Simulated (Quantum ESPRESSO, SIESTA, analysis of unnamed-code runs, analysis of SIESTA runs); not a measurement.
# RbCl (Fm-3m):V_Cl, a ladder of methods on one cell (SIESTA), part 5 of 5

We place the charge-transition levels of V_Cl in RbCl (Fm-3m) with atom-centred orbitals, then repeat the energies at other levels of method to see what holds. Model: a cell of 72 host atoms with 1 Cl taken out.

SIESTA 5.4.2; SIESTA numerical-orbital DFT, PBEsol, DZP basis, PseudoDojo 0.4.1 potentials converted to PSML; charged supercells in a uniform background, point-charge correction with alignment at far sites.

So far. Step 8 (SIESTA, PBEsol, SZP, mesh 300 Ry, energy shift 0.005 …): Against the first level the gap goes from 4.64 to 4.46 eV, and the level that moves most, (+1/0), from 3.70 to 3.35 eV; counted from the conduction bottom it moves by 0.16 eV, so it follows the conduction band more closely, by this count alone (no common zero is set between the two levels of method).

## 10. SIESTA, PBEsol, DZP, mesh 300 Ry, energy shift 0.005 Ry, without orbitals at the vacancy, k = ¼

Level of this step: SIESTA numerical-orbital DFT, PBEsol, DZP basis, PseudoDojo 0.4.1 potentials converted to PSML; single point of a defect supercell at fixed charge in a uniform background (SIESTA).

Basis functions at the vacant site are taken away. Electrons trapped in a vacancy have no atom to sit on, so a basis that only follows atoms may describe them poorly.

defect.fdf reads:

```
SystemName                      Rb36Cl35
SystemLabel                     defect
NumberOfSpecies                 2
NumberOfAtoms                   71
%block ChemicalSpeciesLabel
  1   37 Rb
  2   17 Cl
%endblock ChemicalSpeciesLabel
LatticeConstant                 1.0 Ang
%block LatticeVectors
     0.000399000     9.958464000     9.958464000
     9.958464000     0.000399000     9.958464000
    13.277952000    13.277952000     0.000532000
%endblock LatticeVectors
AtomicCoordinatesFormat         Fractional
%block AtomicCoordinatesAndAtomicSpecies
    -0.000654270    -0.001026732     0.002254710  1
     0.167088410     0.167207811     0.124289150  2
[... 35 atom lines left out ...]
     0.322093257     0.322112438     0.758976337  1
[... 5 atom lines left out ...]
     0.322780099     0.677456836     0.491541595  1
[... 1 atom line left out ...]
     0.322427628     0.677114206     0.758687251  1
[... 13 atom lines left out ...]
     0.677474702     0.322575331     0.492008622  1
[... 1 atom line left out ...]
     0.677706036     0.321646501     0.758906757  1
[... 5 atom lines left out ...]
     0.677587906     0.677730103     0.491346242  1
[... 2 atom lines left out ...]
     0.834094996     0.833957117     0.874214055  2
%endblock AtomicCoordinatesAndAtomicSpecies
%block kgrid.MonkhorstPack
    1   0   0  0.25
    0   1   0  0.25
    0   0   1  0.25
%endblock kgrid.MonkhorstPack
XC.Functional                   GGA
XC.Authors                      PBEsol
PAO.BasisSize                   DZP
PAO.EnergyShift                 0.005 Ry
Mesh.Cutoff                     300 Ry
NetCharge                       1.0
OccupationFunction              FD
ElectronicTemperature           0.01 eV
MaxSCFIterations                150
SCF.MustConverge                true
SCF.Mixer.Method                Pulay
SCF.Mixer.Weight                0.2
SCF.Mixer.History               10
SCF.DM.Tolerance                1.0e-4
SCF.H.Tolerance                 1.0e-3 eV
WriteForces                     true
Charge.Mulliken                 end
SaveRho                         true
SaveElectrostaticPotential      true
Charge.Hirshfeld                end
Charge.Voronoi                  end
```

Command:

```bash
$ OMP_NUM_THREADS=1 siesta defect.fdf > defect.out
```

Log:

```text
Version         : 5.4.2

                           ***********************
                           *  WELCOME TO SIESTA  *
                           ***********************

[...]
reinit: Reading from file defect.fdf

reinit: -----------------------------------------------------------------------
reinit: System Name: Rb36Cl35
reinit: -----------------------------------------------------------------------
reinit: System Label: defect
reinit: -----------------------------------------------------------------------

initatom: Reading input for the pseudopotentials and atomic orbitals ----------
Species number:   1 Atomic number:   37 Label: Rb
Species number:   2 Atomic number:   17 Label: Cl

[... pseudopotential checks and orbital generation ...]

prinput: Basis input

PAO.BasisType split

%block ChemicalSpeciesLabel
    1   37 Rb                      # Species index, atomic number, species label
    2   17 Cl                      # Species index, atomic number, species label
%endblock ChemicalSpeciesLabel

%block PAO.Basis                 # Define Basis set
# WARNING: This information might be incomplete!
Rb                    4                    # Species label, number of l-shells
 n=4   0   1                         # n, l, Nzeta
   4.008
   1.000
 n=5   0   2                         # n, l, Nzeta
  11.245      8.471
   1.000      1.000
 n=4   1   1                         # n, l, Nzeta
   4.868
   1.000
 n=5   1   1                         # n, l, Nzeta
  11.245
   1.000
Cl                    2                    # Species label, number of l-shells
 n=3   0   2                         # n, l, Nzeta
   4.413      2.893
   1.000      1.000
 n=3   1   2 P   1                   # n, l, Nzeta, Polarization, NzetaPol
   5.490      3.619
   1.000      1.000
[...]
siesta: Atomic forces (eV/Ang):
     1    0.018723    0.016275   -0.026065
     2   -0.007268   -0.006159    0.018374
     3   -0.021925   -0.017546    0.024999
[...]
70    0.001600    0.001367    0.010537
    71    0.001785    0.001119   -0.001495
   Tot    0.000040    0.000465   -0.000114
   Max    0.038441
   Res    0.008490    sqrt( Sum f_i^2 / 3N )
   Max    0.038441    constrained
[...]
Stress tensor Voigt[x,y,z,yz,xz,xy] (kbar):       -1.62       -1.65       -1.74       -0.14       -0.15        0.16
(Free)E + p*V (eV/cell)   -42174.2747
Target enthalpy (eV/cell)   -42177.0177
[...]
siesta: Final energy (eV):
siesta:  Band Struct. =   -8803.406269
siesta:       Kinetic =   12424.581239
siesta:       Hartree =    8077.088895
siesta:         Exch. =  -10204.497379
siesta:         Corr. =    -912.007967
siesta:   Exch.-corr. =  -11116.505346
siesta:  Ion-electron =  -28491.621552
siesta:       Ion-ion =  -23070.560905
siesta:         Total =  -42177.017668
siesta:         Fermi =      -6.044629
[...]
siesta: Stress tensor (static) (eV/Ang**3):
siesta:    -0.001013    0.000101   -0.000092
siesta:     0.000101   -0.001027   -0.000089
siesta:    -0.000092   -0.000089   -0.001085
[...]
siesta: Cell volume =       2633.417418 Ang**3
[...]
siesta: Pressure (static):
siesta:                Solid            Molecule  Units
siesta:           0.00001134          0.00000950  Ry/Bohr**3
siesta:           0.00104159          0.00087212  eV/Ang**3
siesta:           1.66881407          1.39729230  kBar
[...]
mulliken: Qtot =      568.000

Mulliken Atomic Populations:
Atom #   charge [q] valence [e]  Species
     1     0.444506    8.555494  Rb
     2    -0.433039    7.433039  Cl
     3     0.444164    8.555836  Rb
     4    -0.430332    7.430332  Cl
     5     0.454879    8.545121  Rb
     6    -0.429291    7.429291  Cl
[...]
68     0.491866    8.508134  Rb
    69    -0.429084    7.429084  Cl
    70     0.403300    8.596700  Rb
    71    -0.430472    7.430472  Cl
 Total     1.000000

[...]
Job completed
```

Hardware: 1 MPI rank of Arm Neoverse V1, shared host.

On the kept structures the largest force at this level is 0.05 eV/Å, so they are close to rest here too.

By state, in eV; the first energy still holds the atoms taken out or put in:

```csv
charge,moment (μB),"energy over the host, electrons at the valence top",point-charge term,potential shift at far sites,its spread,correction
−1,0,453.665,0.275,0.069,0.016,0.206
0,1,449.204,0.000,-,-,0.000
+1,0,445.182,0.275,0.037,0.037,0.312
```

Against the first level the gap goes from 4.64 to 4.64 eV, and the level that moves most, (+1/0), from 3.70 to 3.71 eV.

## 11. SIESTA, PBEsol, DZP, mesh 180 Ry, energy shift 0.005 Ry, with orbitals at the vacancy, k = ¼

The real-space mesh goes from 300 to 180 Ry on the same structures. Too coarse a mesh makes energies depend on where atoms sit against the grid.

defect.fdf reads:

```
SystemName                      Rb36Cl35
SystemLabel                     defect
NumberOfSpecies                 3
NumberOfAtoms                   72
%block ChemicalSpeciesLabel
  1   37 Rb
  2   17 Cl
  3  -17 Cl_ghost
%endblock ChemicalSpeciesLabel
LatticeConstant                 1.0 Ang
%block LatticeVectors
     0.000399000     9.958464000     9.958464000
     9.958464000     0.000399000     9.958464000
    13.277952000    13.277952000     0.000532000
%endblock LatticeVectors
AtomicCoordinatesFormat         Fractional
%block AtomicCoordinatesAndAtomicSpecies
    -0.000654270    -0.001026732     0.002254710  1
     0.167088410     0.167207811     0.124289150  2
     0.000592905     0.000854602     0.248221054  1
[... 35 atom lines left out ...]
     0.500348620     0.499793493     0.869873370  2
[... 5 atom lines left out ...]
     0.499977255     0.827046319     0.625035135  2
[... 1 atom line left out ...]
     0.499815569     0.833852252     0.874096694  2
[... 13 atom lines left out ...]
     0.826905081     0.499812318     0.625077052  2
[... 1 atom line left out ...]
     0.834071819     0.499878078     0.874006651  2
[... 5 atom lines left out ...]
     0.833707281     0.833542792     0.624377725  2
[... 2 atom lines left out ...]
     0.499999975     0.499999975     0.624999981  3
%endblock AtomicCoordinatesAndAtomicSpecies
%block kgrid.MonkhorstPack
    1   0   0  0.25
    0   1   0  0.25
    0   0   1  0.25
%endblock kgrid.MonkhorstPack
XC.Functional                   GGA
XC.Authors                      PBEsol
PAO.BasisSize                   DZP
PAO.EnergyShift                 0.005 Ry
Mesh.Cutoff                     180 Ry
NetCharge                       1.0
OccupationFunction              FD
ElectronicTemperature           0.01 eV
MaxSCFIterations                150
SCF.MustConverge                true
SCF.Mixer.Method                Pulay
SCF.Mixer.Weight                0.2
SCF.Mixer.History               10
SCF.DM.Tolerance                1.0e-4
SCF.H.Tolerance                 1.0e-3 eV
WriteForces                     true
Charge.Mulliken                 end
SaveRho                         true
SaveElectrostaticPotential      true
Charge.Hirshfeld                end
Charge.Voronoi                  end
```

Log:

```text
Version         : 5.4.2

                           ***********************
                           *  WELCOME TO SIESTA  *
                           ***********************

[...]
reinit: Reading from file defect.fdf

reinit: -----------------------------------------------------------------------
reinit: System Name: Rb36Cl35
reinit: -----------------------------------------------------------------------
reinit: System Label: defect
reinit: -----------------------------------------------------------------------

initatom: Reading input for the pseudopotentials and atomic orbitals ----------
Species number:   1 Atomic number:   37 Label: Rb
Species number:   2 Atomic number:   17 Label: Cl
Species number:   3 Atomic number:  -17 Label: Cl_ghost (floating PAOs)

[... pseudopotential checks and orbital generation ...]

prinput: Basis input

PAO.BasisType split

%block ChemicalSpeciesLabel
    1   37 Rb                      # Species index, atomic number, species label
    2   17 Cl                      # Species index, atomic number, species label
    3  -17 Cl_ghost                # Species index, atomic number, species label
%endblock ChemicalSpeciesLabel

%block PAO.Basis                 # Define Basis set
# WARNING: This information might be incomplete!
Rb                    4                    # Species label, number of l-shells
 n=4   0   1                         # n, l, Nzeta
   4.008
   1.000
 n=5   0   2                         # n, l, Nzeta
  11.245      8.471
   1.000      1.000
 n=4   1   1                         # n, l, Nzeta
   4.868
   1.000
 n=5   1   1                         # n, l, Nzeta
  11.245
   1.000
Cl                    2                    # Species label, number of l-shells
 n=3   0   2                         # n, l, Nzeta
[...]
1    0.018433    0.016014   -0.026691
     2   -0.007439   -0.006347    0.018173
     3   -0.021491   -0.017229    0.025490
[...]
71    0.001768    0.001104   -0.001053
    72   -0.000190   -0.000230    0.000069
   Tot    0.000536    0.002231   -0.002310
   Max    0.026691
   Res    0.007112    sqrt( Sum f_i^2 / 3N )
   Max    0.026691    constrained
[...]
Stress tensor Voigt[x,y,z,yz,xz,xy] (kbar):       -1.65       -1.67       -1.76       -0.17       -0.17        0.14
(Free)E + p*V (eV/cell)   -42174.3515
Target enthalpy (eV/cell)   -42177.1371
[...]
siesta: Final energy (eV):
siesta:  Band Struct. =   -8803.506168
siesta:       Kinetic =   12424.425698
siesta:       Hartree =    8076.833072
siesta:         Exch. =  -10204.424813
siesta:         Corr. =    -912.070698
siesta:   Exch.-corr. =  -11116.495511
siesta:  Ion-electron =  -28491.280709
siesta:       Ion-ion =  -23070.619682
siesta:         Total =  -42177.137133
siesta:         Fermi =      -5.838032
[...]
siesta: Stress tensor (static) (eV/Ang**3):
siesta:    -0.001029    0.000090   -0.000109
siesta:     0.000090   -0.001043   -0.000107
siesta:    -0.000109   -0.000107   -0.001101
[...]
siesta: Cell volume =       2633.417418 Ang**3
[...]
siesta: Pressure (static):
siesta:                Solid            Molecule  Units
siesta:           0.00001152          0.00000994  Ry/Bohr**3
siesta:           0.00105780          0.00091294  eV/Ang**3
siesta:           1.69478147          1.46268944  kBar
[...]
mulliken: Qtot =      568.000

Mulliken Atomic Populations:
Atom #   charge [q] valence [e]  Species
     1     0.447538    8.552462  Rb
     2    -0.432364    7.432364  Cl
     3     0.447219    8.552781  Rb
     4    -0.430193    7.430193  Cl
     5     0.452952    8.547048  Rb
     6    -0.428820    7.428820  Cl
[...]
68     0.480755    8.519245  Rb
    69    -0.428607    7.428607  Cl
    70     0.409573    8.590427  Rb
    71    -0.430332    7.430332  Cl
    72     7.001296   -0.001296  Cl_ghost
 Total     8.000000

[...]
Job completed
```

On the kept structures the largest force at this level is 0.04 eV/Å, so they are close to rest here too.

By state, in eV; the first energy still holds the atoms taken out or put in:

```csv
charge,moment (μB),"energy over the host, electrons at the valence top",point-charge term,potential shift at far sites,its spread,correction
−1,0,453.575,0.275,0.069,0.016,0.206
0,1,449.115,0.000,-,-,0.000
+1,0,445.106,0.275,0.036,0.037,0.310
```

Against the first level the gap goes from 4.64 to 4.64 eV, and the level that moves most, (0/−1), from 4.67 to 4.67 eV.

## 12. Side by side

Gap and levels in eV, each above its own valence top; later rows of the first program name only what differs from the first row:

```
                                                                             level of method   gap  (+1/0)  (0/−1)           runs
SIESTA, PBEsol, DZP, mesh 300 Ry, energy shift 0.005 Ry, with orbitals at the vacancy, k = ¼  4.64    3.70    4.67    relaxations
                                                                SIESTA, energy shift 0.02 Ry  4.54    3.53    4.52  single points
                                                                SIESTA, energy shift 0.01 Ry  4.62    3.64    4.63  single points
                                                               SIESTA, energy shift 0.002 Ry  4.68    3.80    4.71  single points
                                                                                 SIESTA, SZP  4.46    3.35    4.38  single points
                                                                                 SIESTA, TZP  4.63    3.70    4.67  single points
                                                     SIESTA, without orbitals at the vacancy  4.64    3.71    4.67  single points
                                                                         SIESTA, mesh 180 Ry  4.64    3.70    4.67  single points
```

Values below zero or above the gap of their row lie outside the gap.

Formation energies in eV with the Fermi level at the valence top and the elements as references, each run at its own level:

| level of method | +1 | 0 | −1 |
| --- | --- | --- | --- |
| SIESTA, PBEsol, DZP, mesh 300 Ry, energy shift 0.005 Ry, with orbitals at the vacancy, k = ¼ | 0.97 | 4.67 | 9.33 |
| SIESTA, energy shift 0.02 Ry | 1.76 | 5.29 | 9.81 |
| SIESTA, energy shift 0.01 Ry | 1.25 | 4.88 | 9.52 |
| SIESTA, energy shift 0.002 Ry | 0.76 | 4.56 | 9.27 |
| SIESTA, SZP | 1.32 | 4.67 | 9.05 |
| SIESTA, TZP | 0.96 | 4.66 | 9.33 |
| SIESTA, without orbitals at the vacancy | 1.05 | 4.76 | 9.42 |
| SIESTA, mesh 180 Ry | 0.97 | 4.67 | 9.33 |

## 13. Results

* gap of the host (SIESTA, PBEsol): 4.64 eV
* largest shift of a level that keeps clear of the band edges, SIESTA, energy shift 0.02 Ry: 0.17 eV
* largest shift of a level that keeps clear of the band edges, SIESTA, energy shift 0.01 Ry: 0.06 eV
* largest shift of a level that keeps clear of the band edges, SIESTA, energy shift 0.002 Ry: 0.10 eV
* largest shift of a level that keeps clear of the band edges, SIESTA, SZP: 0.35 eV
* largest shift of a level that keeps clear of the band edges, SIESTA, TZP: 0.01 eV
* largest shift of a level that keeps clear of the band edges, SIESTA, without orbitals at the vacancy: 0.01 eV
* largest shift of a level that keeps clear of the band edges, SIESTA, mesh 180 Ry: 0.00 eV
* level (plus 1/0), SIESTA, PBEsol, DZP, mesh 300 Ry, energy shift 0.005 Ry, with orbitals at the vacancy, k = ¼: 3.70 eV above the valence top
* level (0/minus 1), SIESTA, PBEsol, DZP, mesh 300 Ry, energy shift 0.005 Ry, with orbitals at the vacancy, k = ¼: 4.67 eV above the valence top, near a band edge before or after the correction

**Reading.** At the level trusted most (SIESTA, PBEsol, DZP, mesh 300 Ry, energy shift 0.005 Ry, with orbitals at the vacancy, k = ¼) the charge changes at 3.70 eV (+1/0) above the valence top, in a gap of 4.64 eV. As the energy shift falls from 0.02 to 0.002 Ry, the formation energy at charge +1 goes 1.76, 1.25, 0.97, 0.76 eV; the last step changes it by 0.21 eV. The levels that keep clear of the band edges move by at most 0.17 eV (energy shift 0.02 Ry), 0.06 eV (energy shift 0.01 Ry), 0.10 eV (energy shift 0.002 Ry), 0.35 eV (SZP), 0.01 eV (TZP), 0.01 eV (without orbitals at the vacancy) and 0.00 eV (mesh 180 Ry). Of the charges placed (−1, 0 and +1), the lowest changes at 3.70 eV (+1/0) above the valence top, in a gap of 4.64 eV. (0/−1) reaches a band edge before or after the correction; the carrier may then sit in a band, where the point-charge correction doesn't apply and the value depends on how these k-points fill the band, which is not corrected here. Run too, but set aside: Quantum ESPRESSO, plane waves, PBEsol, k = ¼ (fewer than two charges were obtained). No levels were formed for SIESTA numerical-orbital DFT, PBEsol, TZDP basis, PseudoDojo 0.4.1 potentials converted to PSML (a run was refused). The formation energy turns negative for some Fermi levels (Rb-rich), which would push the Fermi level away from there. Only the charges −1, 0 and +1 were placed; others may be stable too. SIESTA's default basis gives Rb no d functions, which their compounds' conduction bands and lattices need. What this leaves open: one k-point off the zone centre stands for the whole zone; PBEsol makes the gap too small and tends to spread out bound carriers; where a gas molecule sets a chemical potential or the host's formation energy, its binding is uncorrected.

[Logs are printed without paths, hosts, clocks, repeated set-up lines and the standing remarks that a program may print on its own settings, such as how far it seeks lower states.]

[Hosts, paths, dates, database ids (printed as entryN), source tags and the programs' standing remarks are cut or masked in the printed files.]

[For some hosts the program warned that the k-mesh of the response run may be too coarse for force constants and the static dielectric constant; such warnings are not shown here.]

[Charge tables in the logs are Mulliken or Hirshfeld populations, whose sizes and signs can differ; where basis functions stand at a vacancy, SIESTA counts their charge against the missing atom's valence.]

[In relaxation paths of CP2K, step 0 can be the structure after the first move, since the trajectory file begins there, and the last row can be the final structure solved once more.]

[This study's Quantum ESPRESSO runs used version 7.5.]
